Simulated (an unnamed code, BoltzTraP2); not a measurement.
# SiC (Moissanite 3C): deformation potentials from strained cells

What does a small strain do to the gap and valleys of SiC (Moissanite 3C)?

Method: DFT LDA, scalar-relativistic, plane waves, PAW, in the unnamed code.

Experimental background.

“Insight into the structural, elastic and electronic properties of a new orthorhombic 6O-SiC polytype” (2020, pmc:7200658) quotes from earlier work for SiC, cubic 3C zincblende (literature value): band gap (indirect gap) 2.4 eV [literature value; measurement temperature and method not stated].

## Step 1: Set-up

Symmetry: F-43m, No. 216, cubic system. The conventional cell has a = 4.358 Å, b = 4.358 Å, c = 4.358 Å, α = 90.00°, β = 90.00°, γ = 90.00°. Nearest to Si lie 4 C at 1.89 Å. Nearest to C lie 4 Si at 1.89 Å. Farther neighbours are not listed.

Coordinates:

```cif
data_structure
_symmetry_space_group_name_H-M 'P 1'
_symmetry_Int_Tables_number 1
_cell_length_a 3.0816
_cell_length_b 3.0816
_cell_length_c 3.0816
_cell_angle_alpha 60.000
_cell_angle_beta 60.000
_cell_angle_gamma 60.000
_cell_volume 20.69
loop_
_atom_site_label
_atom_site_type_symbol
_atom_site_fract_x
_atom_site_fract_y
_atom_site_fract_z
_atom_site_occupancy
Si1 Si 0.00000 0.00000 0.00000 1
C2 C 0.75000 0.75000 0.75000 1
```

## Step 2: Run at the given cell

The cell keeps its given size, so that the results do not carry the functional's error in volume. Symmetry or small forces leave the ions in place.

File input.yaml:

```yaml
crystal:
  lattice:
    - [0.0, 2.179, 2.179]
    - [2.179, 0.0, 2.179]
    - [2.179, 2.179, 0.0]
  atoms:
    - { symbol: Si, position: [0.0, 0.0, 0.0] }
    - { symbol: C, position: [0.75, 0.75, 0.75] }
kpoints:
  mp_grid: { grid: [10, 10, 10] }
hamiltonian:
  xc: lda
scf:
  occupations: { method: gaussian, width: 0.02 }
output:
  forces: true
  stress: true
  eigenvalues: true
  populations: true
```

Command:

```sh
$ dft run input.yaml --threads 4 --pin off --max-ram 9216MiB --backend cpu --events-out ev --progress --plain --runs-dir out
```

Numbers of over 12 decimals in the logs are rounded to 6 here.

The program printed:

```text
Engine: dft, aarch64-unknown-linux-gnu
Pseudopotentials: kind: paw
Pseudopotential: Si, paw, valence charge 4, recommended cutoff 420 eV (normal), Si.paw
Pseudopotential: C, paw, valence charge 4, recommended cutoff 420 eV (normal), C.paw
Functional definition: SPW92
  exchange = slater_x
  correlation = pw_c
Crystal: 2 atoms, lattice volume = 20.692 Å³
Basis set: ecut = 420 eV, 411 PW (Γ)
[...]
k-point 1: bands = ["-5.8787", "8.2459", "9.1096", "9.1096", "15.7288", "16.6851", "16.6851", "16.7355"]
  k-point 2: bands = ["-5.2987", "6.1356", "8.8015", "8.8015", "15.3977", "17.0450", "17.0450", "17.9331"]
  k-point 46: bands = ["-0.7549", "2.0945", "4.4221", "4.6509", "13.8663", "17.1709", "19.1833", "20.2908"]
--- Löwdin populations: 2 sites ---
  site symbol       q [e]
     0     Si      2.9707
     1      C      4.9535
  spilling = 0.009477 (of n_electrons = 8.000000)
[key lines of the parts left out:]
SCF converged after 6 iterations
Free energy (F): -852.194827 eV
Fermi energy:    9.902578 eV
P = ⅓ Tr σ = -4.4241 GPa (-44.241 kbar)
```

Run time: 0.6 s. Hardware: 4 threads of Arm Neoverse V1, shared host; peak memory 0.27 GiB; 1.6 s of CPU time.

Numbers from this step:

* free energy: -852.1948 eV
* pressure: -4.424 GPa
* energy per atom: -426.0974 eV
* volume per atom: 10.35 Å³
* VBM k: 0, 0, 0
* CBM k: 0, -0.5, -0.5
* gap on the ground-state mesh: 1.317 eV
* direct gap on the ground-state mesh: 4.510 eV

At this level the gap is 1.32 eV on the k-mesh of the self-consistent run, which can miss the band edges.

## Step 3: Curvature at the band edges

Central differences along 13 directions give the curvature at each extremum. Two step lengths are used, which the caption names.

input.yaml, the sections that differ from step 2:

```yaml
scf:
  occupations: { method: gaussian, width: 0.01 }
  n_extra_bands: 8
output:
  eigenvalues: true
  eigenstates:
    kpoints:
      - [0.0, -0.5, -0.5]
      - [0.0, -0.497225611, -0.497225611]
      - [0.002774389, -0.5, -0.497225611]
      - [0.002774389, -0.497225611, -0.5]
      - [0.001961789, -0.498038211, -0.496076421]
      - [-0.001961789, -0.498038211, -0.5]
      - [0.001961789, -0.496076421, -0.498038211]
      - [-0.001961789, -0.5, -0.498038211]
      [... 98 more points cut here ...]
checkpoint:
  read: start.run
  write: ck
  compress: false
  write_wavefunctions: false
  write_every: 100000
# crystal, kpoints, hamiltonian: as in step 2
```

The program printed:

```text
[...]
Crystal: 2 atoms, lattice volume = 20.692 Å³
Basis set: ecut = 420 eV, 411 PW (Γ)
Bands: 12, of which v1, the nominal top of the filled ones, is band 4 counted from 1 (3 counted from 0)
Symmetry: 24 space group operations
[...]
k-points: 47 of 1000 (time reversal used)
[...]
Fermi energy:    9.902580 eV
[...]
--- Band table (eV; the first three rows and the last of 47) ---
  k-point 0: bands = [-6.0747, 9.2440, 9.2440, 9.2440, 15.5111, 16.4432, 16.4432, 16.4432, ... 4 higher]
  k-point 1: bands = [-5.8787, 8.2459, 9.1096, 9.1096, 15.7288, 16.6851, 16.6851, 16.7355, ... 4 higher]
  k-point 2: bands = [-5.2987, 6.1356, 8.8015, 8.8015, 15.3977, 17.0450, 17.0450, 17.9332, ... 4 higher]
  k-point 46: bands = [-0.7549, 2.0945, 4.4221, 4.6509, 13.8663, 17.1709, 19.1833, 20.2908, ... 4 higher]
[key lines of the parts left out:]
SCF converged after 2 iterations
Free energy (F): -852.194827 eV
```

Wall time 1.1 s (4 threads); peak memory 0.26 GiB.

Numbers from this step:

* gap: 1.317 eV
* least direct gap at the extrema: 4.51 eV

Principal masses from central differences at 0.008 and 0.03 1/Å; none where several bands meet, where no mass tensor could be fitted or where the gap at the point is too small for a parabola. Band extrema:

```
      band  point  k1    k2    k3  valleys in the zone  degeneracy  E - E_VBM (eV)  direct gap there (eV)  m1 (m_e)  m2 (m_e)  m3 (m_e)  DOS mass of one valley (m_e)  conductivity mass (m_e)  non-parabolicity (1/eV)
conduction      X   0  -0.5  -0.5                    3           1           1.317                   4.51     0.223     0.223     0.658                          0.32                    0.286                        -
   valence      Γ   0     0     0                    1           3               0                  6.267         -         -         -                             -                        -                        -
```

The refined gap is 1.317 eV, within a few meV of the value on the ground-state mesh. The valence top is threefold here, which spin–orbit coupling would split.

## Step 4: Strained cell: uniform, +0.5 %

Uniform scaling of the cell gives the volume potentials and the stiffness against it.

The cell differs from the one that the last finished run ended in (a 3.082 → 3.097 Å, b 3.082 → 3.097 Å, c 3.082 → 3.097 Å).

File input.yaml:

```yaml
crystal:
  lattice:
    - [0.0, 2.189895, 2.189895]
    - [2.189895, 0.0, 2.189895]
    - [2.189895, 2.189895, 0.0]
  atoms:
    - { symbol: Si, position: [0.0, 0.0, 0.0] }
    - { symbol: C, position: [0.75, 0.75, 0.75] }
kpoints:
  mp_grid: { grid: [8, 8, 8] }
hamiltonian:
  xc: lda
scf:
  occupations: { method: gaussian, width: 0.01 }
  n_extra_bands: 8
output:
  forces: true
  stress: true
  eigenvalues: true
  eigenstates:
    kpoints: [[0.0, 0.5, 0.5], [0.5, 0.0, 0.5], [0.5, 0.5, 0.0], [0.0, 0.0, 0.0]]
  write_potential: true
  volumetric_format: npy
```

The program printed:

```text
[...]
Crystal: 2 atoms, lattice volume = 21.004 Å³
Basis set: ecut = 420 eV, 411 PW (Γ)
Bands: 12, of which v1, the nominal top of the filled ones, is band 4 counted from 1 (3 counted from 0)
Symmetry: 24 space group operations
[...]
k-points: 29 of 512 (time reversal used)
[...]
--- Band table (eV; the first three rows and the last of 29) ---
  k-point 0: bands = [-6.1443, 9.0585, 9.0585, 9.0585, 15.1498, 16.1553, 16.1553, 16.1553, ... 4 higher]
  k-point 1: bands = [-5.8421, 7.5918, 8.8571, 8.8571, 15.3606, 16.5023, 16.5023, 16.6750, ... 4 higher]
  k-point 2: bands = [-4.9576, 4.8129, 8.4521, 8.4521, 14.8609, 16.7694, 16.7694, 18.1691, ... 4 higher]
  k-point 28: bands = [-0.8766, 2.0437, 4.1077, 4.4068, 14.1750, 18.2252, 18.3000, 18.6108, ... 4 higher]
[key lines of the parts left out:]
SCF converged after 6 iterations
Free energy (F): -852.182205 eV
Fermi energy:    9.722649 eV
P = ⅓ Tr σ = -7.5006 GPa (-75.006 kbar)
```

Wall time 0.52 s (4 threads); peak memory 0.26 GiB; 1.5 s of CPU time.

From the run's Fermi level; bands 1 to 4 are filled. Levels at the listed points:

```
 k1   k2   k3  band 2 (eV)  band 3 (eV)  band 4 (eV)  band 5 (eV)  band 6 (eV)  band 7 (eV)
  0  0.5  0.5       -8.435       -3.828       -3.828       0.6641        3.474        12.99
0.5    0  0.5       -8.435       -3.828       -3.828       0.6641        3.474        12.99
0.5  0.5    0       -8.435       -3.828       -3.828       0.6641        3.474        12.99
  0    0    0      -0.6641      -0.6641      -0.6641        5.427        6.433        6.433
```

The pressure is -7.50 GPa.

The run ends at a pressure of -7.50 GPa.

## Step 5: Strained cell: uniform, -0.5 %

The same strain reversed: the difference of the two runs gives the linear term.

The cell differs from the one that the last finished run ended in (a 3.097 → 3.066 Å, b 3.097 → 3.066 Å, c 3.097 → 3.066 Å).

input.yaml, as its differences from that of step 4:

```diff
@@ -2,5 +2,5 @@
   lattice:
-    - [0.0, 2.189895, 2.189895]
-    - [2.189895, 0.0, 2.189895]
-    - [2.189895, 2.189895, 0.0]
+    - [0.0, 2.168105, 2.168105]
+    - [2.168105, 0.0, 2.168105]
+    - [2.168105, 2.168105, 0.0]
   atoms:
```

The program printed:

```text
[...]
Crystal: 2 atoms, lattice volume = 20.383 Å³
Basis set: ecut = 420 eV, 411 PW (Γ)
Bands: 12, of which v1, the nominal top of the filled ones, is band 4 counted from 1 (3 counted from 0)
Symmetry: 24 space group operations
[...]
k-points: 29 of 512 (time reversal used)
[...]
--- Band table (eV; the first three rows and the last of 29) ---
  k-point 0: bands = [-6.0027, 9.4345, 9.4345, 9.4345, 15.8782, 16.7366, 16.7366, 16.7366, ... 4 higher]
  k-point 1: bands = [-5.6933, 7.9601, 9.2324, 9.2324, 16.0201, 17.0891, 17.0891, 17.3215, ... 4 higher]
  k-point 2: bands = [-4.7868, 5.1369, 8.8242, 8.8242, 15.5018, 17.3316, 17.3316, 18.8112, ... 4 higher]
  k-point 28: bands = [-0.5777, 2.3779, 4.3485, 4.6681, 14.5946, 18.9199, 18.9273, 19.1235, ... 4 higher]
[key lines of the parts left out:]
SCF converged after 6 iterations
Free energy (F): -852.199089 eV
Fermi energy:    10.086392 eV
P = ⅓ Tr σ = -1.1321 GPa (-11.321 kbar)
```

It took 0.51 s on 4 threads; peak memory 0.26 GiB; 1.5 s of CPU time.

From the run's Fermi level; bands 1 to 4 are filled. Levels at the listed points:

```
 k1   k2   k3  band 2 (eV)  band 3 (eV)  band 4 (eV)  band 5 (eV)  band 6 (eV)  band 7 (eV)
  0  0.5  0.5       -8.518       -3.874       -3.874       0.6519        3.592        13.34
0.5    0  0.5       -8.518       -3.874       -3.874       0.6519        3.592        13.34
0.5  0.5    0       -8.518       -3.874       -3.874       0.6519        3.592        13.34
  0    0    0      -0.6519      -0.6519      -0.6519        5.792         6.65         6.65
```

The pressure is -1.13 GPa.

The run ends at a pressure of -1.13 GPa.

## Step 6: Strained cell: along z, +0.5 %

A stretch along z lowers the symmetry: it can split degenerate edges and shift valleys on the z axis against those on x and y.

The cell differs from the one that the last finished run ended in (a 3.066 → 3.089 Å, b 3.066 → 3.089 Å, c 3.066 → 3.082 Å).

input.yaml, as its differences from that of step 5:

```diff
@@ -2,5 +2,5 @@
   lattice:
-    - [0.0, 2.168105, 2.168105]
-    - [2.168105, 0.0, 2.168105]
-    - [2.168105, 2.168105, 0.0]
+    - [0.0, 2.179, 2.189895]
+    - [2.179, 0.0, 2.189895]
+    - [2.179, 2.179, 0.0]
   atoms:
```

The program printed:

```text
[...]
Crystal: 2 atoms, lattice volume = 20.795 Å³
Basis set: ecut = 420 eV, 411 PW (Γ)
Bands: 12, of which v1, the nominal top of the filled ones, is band 4 counted from 1 (3 counted from 0)
Symmetry: 8 space group operations
[...]
k-points: 59 of 512 (time reversal used)
[...]
--- Band table (eV; the first three rows and the last of 59) ---
  k-point 0: bands = [-6.0977, 9.1601, 9.1940, 9.1940, 15.3907, 16.3427, 16.3427, 16.3557, ... 4 higher]
  k-point 1: bands = [-5.7931, 7.7133, 8.9663, 8.9958, 15.5791, 16.6946, 16.6954, 16.8893, ... 4 higher]
  k-point 2: bands = [-4.9013, 4.9199, 8.5532, 8.5968, 15.0718, 16.9347, 16.9757, 18.3815, ... 4 higher]
  k-point 58: bands = [-1.0449, 1.3389, 6.0346, 6.0346, 10.5335, 13.4133, 22.9595, 22.9595, ... 4 higher]
[key lines of the parts left out:]
SCF converged after 6 iterations
Free energy (F): -852.190239 eV
Fermi energy:    9.840950 eV
P = ⅓ Tr σ = -5.4744 GPa (-54.744 kbar)
```

Elapsed: 0.73 s, on 4 threads; peak memory 0.28 GiB; 2.3 s of CPU time.

From the run's Fermi level; bands 1 to 4 are filled. Levels at the listed points:

```
 k1   k2   k3  band 2 (eV)  band 3 (eV)  band 4 (eV)  band 5 (eV)  band 6 (eV)  band 7 (eV)
  0  0.5  0.5        -8.44       -3.863       -3.855       0.6469        3.486        13.02
0.5    0  0.5        -8.44       -3.863       -3.855       0.6469        3.486        13.02
0.5  0.5    0       -8.502       -3.806       -3.806       0.6926        3.572        13.12
  0    0    0      -0.6809      -0.6469      -0.6469         5.55        6.502        6.502
```

The run ends at a pressure of -5.47 GPa.

## Step 7: Strained cell: along z, -0.5 %

The same strain reversed: the difference of the two runs gives the linear term.

The cell differs from the one that the last finished run ended in (a 3.089 → 3.074 Å, b 3.089 → 3.074 Å, γ 59.8 → 60.2°).

input.yaml, as its differences from that of step 6:

```diff
@@ -2,4 +2,4 @@
   lattice:
-    - [0.0, 2.179, 2.189895]
-    - [2.179, 0.0, 2.189895]
+    - [0.0, 2.179, 2.168105]
+    - [2.179, 0.0, 2.168105]
     - [2.179, 2.179, 0.0]
```

The program printed:

```text
[...]
Crystal: 2 atoms, lattice volume = 20.589 Å³
Basis set: ecut = 420 eV, 411 PW (Γ)
Bands: 12, of which v1, the nominal top of the filled ones, is band 4 counted from 1 (3 counted from 0)
Symmetry: 8 space group operations
[...]
k-points: 59 of 512 (time reversal used)
[...]
--- Band table (eV; the first three rows and the last of 59) ---
  k-point 0: bands = [-6.0505, 9.2968, 9.2968, 9.3305, 15.6335, 16.5321, 16.5452, 16.5452, ... 4 higher]
  k-point 1: bands = [-5.7435, 7.8363, 9.0913, 9.1209, 15.7991, 16.8897, 16.8916, 17.1047, ... 4 higher]
  k-point 2: bands = [-4.8443, 5.0279, 8.6773, 8.7208, 15.2854, 17.1211, 17.1641, 18.5955, ... 4 higher]
  k-point 58: bands = [-0.8978, 1.5161, 6.0692, 6.0692, 10.5894, 13.4585, 23.1726, 23.1726, ... 4 higher]
[key lines of the parts left out:]
SCF converged after 6 iterations
Free energy (F): -852.195940 eV
Fermi energy:    9.959967 eV
P = ⅓ Tr σ = -3.3519 GPa (-33.519 kbar)
```

The job ended after 0.72 s (4 threads; peak memory 0.27 GiB; 2.2 s of CPU time).

From the run's Fermi level; bands 1 to 4 are filled. Levels at the listed points:

```
 k1   k2   k3  band 2 (eV)  band 3 (eV)  band 4 (eV)  band 5 (eV)  band 6 (eV)  band 7 (eV)
  0  0.5  0.5       -8.507        -3.84       -3.832       0.6757        3.586        13.16
0.5    0  0.5       -8.507        -3.84       -3.832       0.6757        3.586        13.16
0.5  0.5    0       -8.444       -3.891       -3.891       0.6295        3.498        13.21
  0    0    0      -0.6632      -0.6632      -0.6295        5.673        6.572        6.585
```

The run ends at a pressure of -3.35 GPa.

## Step 8: Strained cell: shear along [111], +0.5 %

A shear along [111] gives the trigonal potential and C44. The ions follow it, since the sublattices can shift against each other.

The cell differs from the one that the last finished run ended in (a 3.074 → 3.097 Å, b 3.074 → 3.097 Å, c 3.082 → 3.097 Å, α 59.9 → 59.3°, β 59.9 → 59.3°, γ 60.2 → 59.3°).

input.yaml, the sections that differ from step 7:

```yaml
crystal:
  lattice:
    - [0.02179, 2.189895, 2.189895]
    - [2.189895, 0.02179, 2.189895]
    - [2.189895, 2.189895, 0.02179]
  atoms:
    - { symbol: Si, position: [0.0, 0.0, 0.0] }
    - { symbol: C, position: [0.75, 0.75, 0.75] }
relax:
  adjacent_minimum: "off"
  f_tol: 0.002
  max_steps: 30
# kpoints, hamiltonian, scf, output: as in step 7
```

The program printed:

```text
[...]
k-point 64: bands = [-2.5644, 0.6449, 8.2879, 8.2879, 14.8425, 16.5195, 16.5195, 19.2196, ... 4 higher]
--- Relaxed structure (4 steps of the walk, 4 accepted, 0 SCFs on fresh bases) ---
  F+E_penalty+E_count = -852.18904246 eV   max|allowed force component| = 5.137e-4 eV/Å
  atoms:
    - { symbol: Si, position: [-0.00044205, -0.00044205, -0.00044205] }
    - { symbol: C, position: [0.750442, 0.750442, 0.750442] }
[key lines of the parts left out:]
SCF converged after 3 iterations
Free energy (F): -852.189042 eV
Fermi energy:    9.925642 eV
P = ⅓ Tr σ = -4.3770 GPa (-43.770 kbar)
```

Run time: 2.1 s. Hardware: 4 threads; peak memory 0.29 GiB; 7.2 s of CPU time.

From the run's Fermi level; bands 1 to 4 are filled. Levels at the listed points:

```
 k1   k2   k3  band 2 (eV)  band 3 (eV)  band 4 (eV)  band 5 (eV)  band 6 (eV)  band 7 (eV)
  0  0.5  0.5       -8.497       -3.958       -3.785       0.6312        3.518        13.11
0.5    0  0.5       -8.497       -3.958       -3.785       0.6312        3.518        13.11
0.5  0.5    0       -8.497       -3.958       -3.785       0.6312        3.518        13.11
  0    0    0       -0.775      -0.6312      -0.6312        5.497        6.401        6.627
```

The relaxation ends 0.2 meV an atom lower, with a largest force component of 5.1e-4 eV/Å.

(Continued in part 2 of 2.)

[Launcher and loader lines and one remark on files are left out of these logs.]

[Logs are printed without paths, hosts, clocks, repeated set-up lines and the standing remarks that a program may print on its own settings, such as how far it seeks lower states.]

[Hosts, paths, dates, database ids (printed as entryN), source tags and the programs' standing remarks are cut or masked in the printed files.]
